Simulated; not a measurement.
# Bands by layer and vacuum level of bilayer AB-type graphene, part 3 of 3

Wanted: the bands by layer, the work function or ionisation potential, and valence spectra of bilayer AB-type graphene.

What experiments report for this system:
- Band energy, gamma1 interlayer hopping, equal to the splitting of the two conduction bands at K; from SWM fit: 0.3 eV (resonant Raman, G' band dispersion with double-resonance fit; exfoliated bilayer flake on 300 nm SiO2/Si; Tight-binding (SWM) parameter fitted to double-resonance Raman dispersion, not a directly observed band splitting; some SWM parameters not determined.). “Probing the Electronic Structure of Bilayer Graphene by Raman Scattering”, 2007, arxiv:0708.1345.
- Band energy, high density of states in hybridised 2s-2px-2py sigma band, below Fermi level: 13.7 eV (UPS, He I; as-grown CVD bilayer on CuNi(111); UPS peak, not momentum resolved; assignment from literature; bilayer on metal substrate). “Chemically Induced Transformation of CVD-Grown Bilayer Graphene into Single Layer Diamond”, 2019, arxiv:1901.02131.
- Work function, 2 ML region (tentatively 3x3-like interface): 4.42 eV (threshold X-PEEM, erfc fit, Schottky corrected; furnace (CCS) grown on 6H-SiC(000-1), 2 ML region; local region on SiC; value depends on interface chemical state and charge transfer; interface assignment tentative; Schottky-corrected threshold). “Microscopic correlation between chemical and electronic states in epitaxial graphene on SiC(000-1)”, 2011, arxiv:1104.1359.

DFT, LDA, plane-wave PAW, default files, scalar-relativistic.

So far, work function, upper face (eV): step 3 (relaxing the atoms) 4.60.

### Step 4. Layer-resolved bands, DOS and potential (continued)

Broadened DOS, unweighted empty DOS against E, zero at the Fermi level; read off at these points:

| E (eV) | broadened DOS, unweighted empty DOS (states/eV/cell) |
| --- | --- |
| -0.93 | 0 |
| -0.72 | 2.9e-5 |
| -0.53 | 5.2e-4 |
| -0.23 | 0.00874 |
| -0.03 | 0.0221 |
| 0.17 | 0.0370 |
| 0.38 | 0.0731 |
| 0.68 | 0.172 |
| 0.88 | 0.239 |
| 1.07 | 0.373 |
| 1.27 | 0.580 |
| 1.57 | 0.820 |
| 1.77 | 0.869 |
| 1.98 | 0.838 |
| 2.17 | 0.742 |
| 2.48 | 0.643 |
| 2.67 | 0.581 |
| 2.88 | 0.575 |
| 3.08 | 0.550 |
| 3.38 | 0.452 |
| 3.58 | 0.577 |
| 3.77 | 0.705 |
| 3.98 | 0.721 |
| 4.28 | 0.785 |
| 4.47 | 0.841 |
| 4.67 | 0.866 |
| 4.88 | 0.939 |
| 5.17 | 1.06 |
| 5.28 | 1.08 |
| 5.38 | 1.06 |
| 5.58 | 0.967 |
| 5.78 | 0.943 |
| 6.08 | 1.11 |
| 6.28 | 1.13 |
| 6.47 | 1.11 |
| 6.67 | 1.18 |
| 6.97 | 1.38 |
| 7.17 | 1.53 |
| 7.38 | 1.77 |

Recipe: projected DOS times atomic cross section and asymmetry factor (linear light, 10° from the polarisation), occupied states only, Fermi edge at 77 K, a Lorentzian width of 0.2 eV growing by 0.03 eV per eV of binding energy, and a resolution of 0.3 eV. Each atom is damped by exp[−depth/(λ cos θ)], θ = 60° from the normal, λ from the universal curve. Curves are cut 10 eV under the photon energy, above any shell that the free atom's threshold puts out of reach, or at the lower edge of the window: 11.2 eV at 21.2 eV, 21.3 eV at 150 eV, 21.3 eV at 1486.7 eV, 21.3 eV at 5950 eV and 21.3 eV at 9251.7 eV. Matrix elements of the solid and inelastic losses aren't modelled, nor non-dipole terms, which matter above 3 keV.

Share of each shell in the spectrum's area (%), by photon energy:

| shell | 21.2 eV | 150 eV | 1486.7 eV | 5950 eV | 9251.7 eV |
| --- | --- | --- | --- | --- | --- |
| C 2s | 2.0 | 57.5 | 95.4 | 99.0 | 99.4 |
| C 2p | 98.0 | 42.5 | 4.6 | 1.0 | 0.6 |

Regions along c: top from 10.0 to 14.9 Å, middle from 9.2 to 9.2 Å. The middle region lies between layers and holds no atom.

States with weight above 0.08 nearest the zero at K of the zone, within the window kept, -8.0 to 4.0 eV (levels that the program groups as degenerate share a row):

| E (eV) | weight, total | weight, top | weight, middle |
| --- | --- | --- | --- |
| -0.49 | 1.00 | 0.40 | 0.00 |
| 0.00 | 2.00 | 0.83 | 0.00 |
| 0.53 | 1.00 | 0.44 | 0.00 |

States with weight above 0.08 nearest the zero at Γ of the zone, within the window kept, -8.0 to 4.0 eV (levels that the program groups as degenerate share a row):

| E (eV) | weight, total | weight, top | weight, middle |
| --- | --- | --- | --- |
| -6.94 | 1.00 | 0.44 | 0.00 |
| -3.00 | 2.00 | 0.98 | 0.00 |
| -2.98 | 2.00 | 0.98 | 0.00 |
| 3.61 | 1.00 | 0.39 | 0.00 |

States with weight above 0.08 nearest the zero at M of the zone, within the window kept, -8.0 to 4.0 eV (levels that the program groups as degenerate share a row):

| E (eV) | weight, total | weight, top | weight, middle |
| --- | --- | --- | --- |
| -6.42 | 1.00 | 0.49 | 0.00 |
| -6.37 | 1.00 | 0.49 | 0.00 |
| -2.66 | 1.00 | 0.40 | 0.00 |
| -2.13 | 1.00 | 0.42 | 0.00 |
| 1.48 | 1.00 | 0.40 | 0.00 |
| 1.96 | 1.00 | 0.43 | 0.00 |

The largest force component on a free atom is 0.041 eV/Å, a little over the usual target of 0.03 eV/Å. At the Fermi level the DOS is 0.09 states/eV a cell, a small value.

### Step 5. Other settings

This step: DFT, LDA, plane-wave PAW, default files, scalar-relativistic; changed: basis.ecutwfc = "250 eV", scf.eigensolver.kind = "davidson", basis.precision = "f64", basis.ecutrho_ratio = 8.

Other settings are tried.

File input.yaml:

```yaml
crystal:
  lattice:
    - [2.4599999998, 0.0, 0.0]
    - [-1.2299999999, 2.1304224932, 0.0]
    - [0.0, 0.0, 18.3883333333]
  atoms:
    - { symbol: C, position: [0.6666666667, 0.3333333333, 0.5854780238] }
    - { symbol: C, position: [0.0, 0.0, 0.5854120558] }
    - { symbol: C, position: [0.3333333333, 0.6666666667, 0.4150141362] }
    - { symbol: C, position: [0.0, 0.0, 0.4150656022] }
kpoints:
  mp_grid: { grid: [18, 18, 1] }
scf:
  occupations: { method: fermi_dirac, width: 0.05 }
  n_extra_bands: 8
  eigensolver: { kind: davidson }
hamiltonian:
  xc: lda
  pseudopotentials: { kind: paw }
output:
  forces: true
  write_potential: true
  volumetric_format: []
  dos:
    projected: true
    de: 0.05
    e_range: [-30, 12]
    method: { smearing: { sigma: 0.15, scheme: gaussian } }
basis:
  ecutwfc: "250 eV"
  precision: f64
  ecutrho_ratio: 8
```

Command:

```console
> dft run input.yaml --threads 2 --pin off --max-ram 4096MiB --backend cpu --events-out ev --progress --plain --runs-dir out
```

Numbers of over 12 decimals in the logs are rounded to 6 here.

What it wrote:

```text
[...]
Warning: basis.ecutwfc = 250 eV is below the records' recommended 420 eV, and the density's cutoff is lower with it unless basis.ecutrho_ratio is high enough to keep the records' density cutoff: compare with a run at a higher cutoff
[...]
Crystal: 4 atoms, lattice volume = 96.370 Å³
Basis set: ecut = 250 eV, 893 PW (Γ)
Bands: 16, of which v1, the nominal top of the filled ones, is band 8 counted from 1 (7 counted from 0)
Symmetry: 12 space group operations
[...]
k-points: 37 of 324
[...]
SCF iter   1: F=—  HF=-969.589061 eV  |F-HF|=—  |Δ(HF+E_count)|=         —  Δρ=1.34e-2  dr2=5.50e-2  ethr=1.77e-3  ⟨swp⟩=10.6  Hψ=3608  notcnv=0
[...]
SCF iter   8: F=-969.578185 eV  HF=-969.578186 eV  |F-HF|=3.24e-8  |Δ(HF+E_count)|=   4.83e-8  Δρ=7.40e-6  dr2=4.20e-8  ethr=1.29e-9  ⟨swp⟩=2.0  Hψ=923  notcnv=0
SCF 1 converged in 8 iterations: F = -969.578185 eV  dr2 = 4.20e-8
  Residual-converged pass: ⟨swp⟩=7.0  Hψ=2245  notcnv=0  max |occ|·‖R‖ = 9.7e-9 eV (tolerance 1.0e-8 eV)  dr2=3.80e-8  dr2_onsite=8.03e-10  max |Δocc| = 1.2e-8
[...]
SCF converged after 8 iterations
Free energy (F): -969.578185 eV
[...]
Internal energy: -969.577329 eV  (E = F + TS)
E sigma→0 (E₀):  -969.577757 eV
Entropy (-TS):   -0.000857 eV (-0.214 meV/atom)
Fermi energy:    -0.411919 eV
[...]
--- Forces (eV/Å), atoms counted from 1 ---
  atom   1  C     -0.00000000    -0.00000000     0.05303938
  atom   2  C      0.00000000     0.00000000     0.04993698
  atom   3  C      0.00000000     0.00000000    -0.05303938
  atom   4  C     -0.00000000    -0.00000000    -0.04993698
  max |Σ_I F_I| component: 6.94e-18 eV/Å
--- Band table (eV; the first three rows and the last of 37) ---
  k-point 0: bands = [... 4 lower, -3.3817, -3.3817, -3.3487, -3.3487, 3.1011, 3.6001, 4.2368, 5.7027, ... 4 higher]
  k-point 1: bands = [... 4 lower, -3.6522, -3.6026, -3.5355, -3.4727, 3.1995, 3.7002, 4.3374, 5.8027, ... 4 higher]
  k-point 2: bands = [... 4 lower, -4.4440, -4.3846, -3.9463, -3.8776, 3.4944, 3.9985, 4.6393, 6.1012, ... 4 higher]
  k-point 36: bands = [... 4 lower, -11.0958, -11.0958, -0.9070, -0.4119, -0.4119, 0.1253, 9.9157, 9.9157, ... 4 higher]
```

Run time: 1 s. Hardware: 2 threads of Arm Neoverse V2, shared host; peak memory 0.28 GiB.

Residual by cycle:

cycle, log10 residual and a bar from the least value:
```
        1       -1.3 ##############################
        2       -1.7 ############################
        3       -2.2 #########################
        4       -3.7 ##################
        5       -5.0 ############
        6       -6.3 #####
        7       -6.7 ###
        8       -7.4
```

The run finished with changed settings (basis.ecutwfc = "250 eV", scf.eigensolver.kind = "davidson", basis.precision = "f64" and basis.ecutrho_ratio = 8); it serves as a test.

Side by side:

| quantity | this run | sound run | difference |
| --- | --- | --- | --- |
| free energy (eV) | -969.58 | -971.87 | 2.29 |
| energy at zero smearing (eV) | -969.58 | -971.87 | 2.29 |
| smearing term TS (eV) | 8.565e-4 | 8.567e-4 | -1.4e-7 |
| Fermi energy (eV) | -0.41192 | -0.45804 | 0.0461 |
| work function, upper face (eV) | 4.5988 | 4.6011 | -0.00230 |
| work function, lower face (eV) | 4.5988 | 4.6011 | -0.00230 |

### Step 6. Summary of results

```
work function : 4.60 eV
```

The Fermi level of bilayer AB-type graphene lies 4.60 eV below the vacuum. At 21.2 eV the valence spectrum has its highest listed peaks within 10.8 eV at 3.1 eV (C 2p), 4.0 eV (C 2p), 4.7 eV (C 2p), 6.5 eV (C 2p) and 8.0 eV (C 2p). At 1486.7 eV the valence spectrum has its highest listed peaks within 20.9 eV at 12.1 eV (C 2s), 14.1 eV (C 2s), 14.9 eV (C 2s), 15.8 eV (C 2s) and 18.3 eV (C 2s). The shell named is the one with most of the intensity, cross sections included, not always the one with most states there. No difference from the measured values is worked out, since they weren't matched one to one with these outputs. The in-plane lattice is the parent's, not this functional's own. Small or evenly spaced maxima in the DOS and spectra can be ripples of the k-mesh.

[Logs are printed without paths, hosts, clocks, repeated set-up lines and the standing remarks that a program may print on its own settings, such as how far it seeks lower states.]

[Hosts, paths, dates, database ids (printed as entryN), source tags and the programs' standing remarks are cut or masked in the printed files.]

[Maps of the electrostatic potential energy from the program leave out the sawtooth potential of an applied field or a dipole correction, so their vacuum need not be flat; work functions include it.]
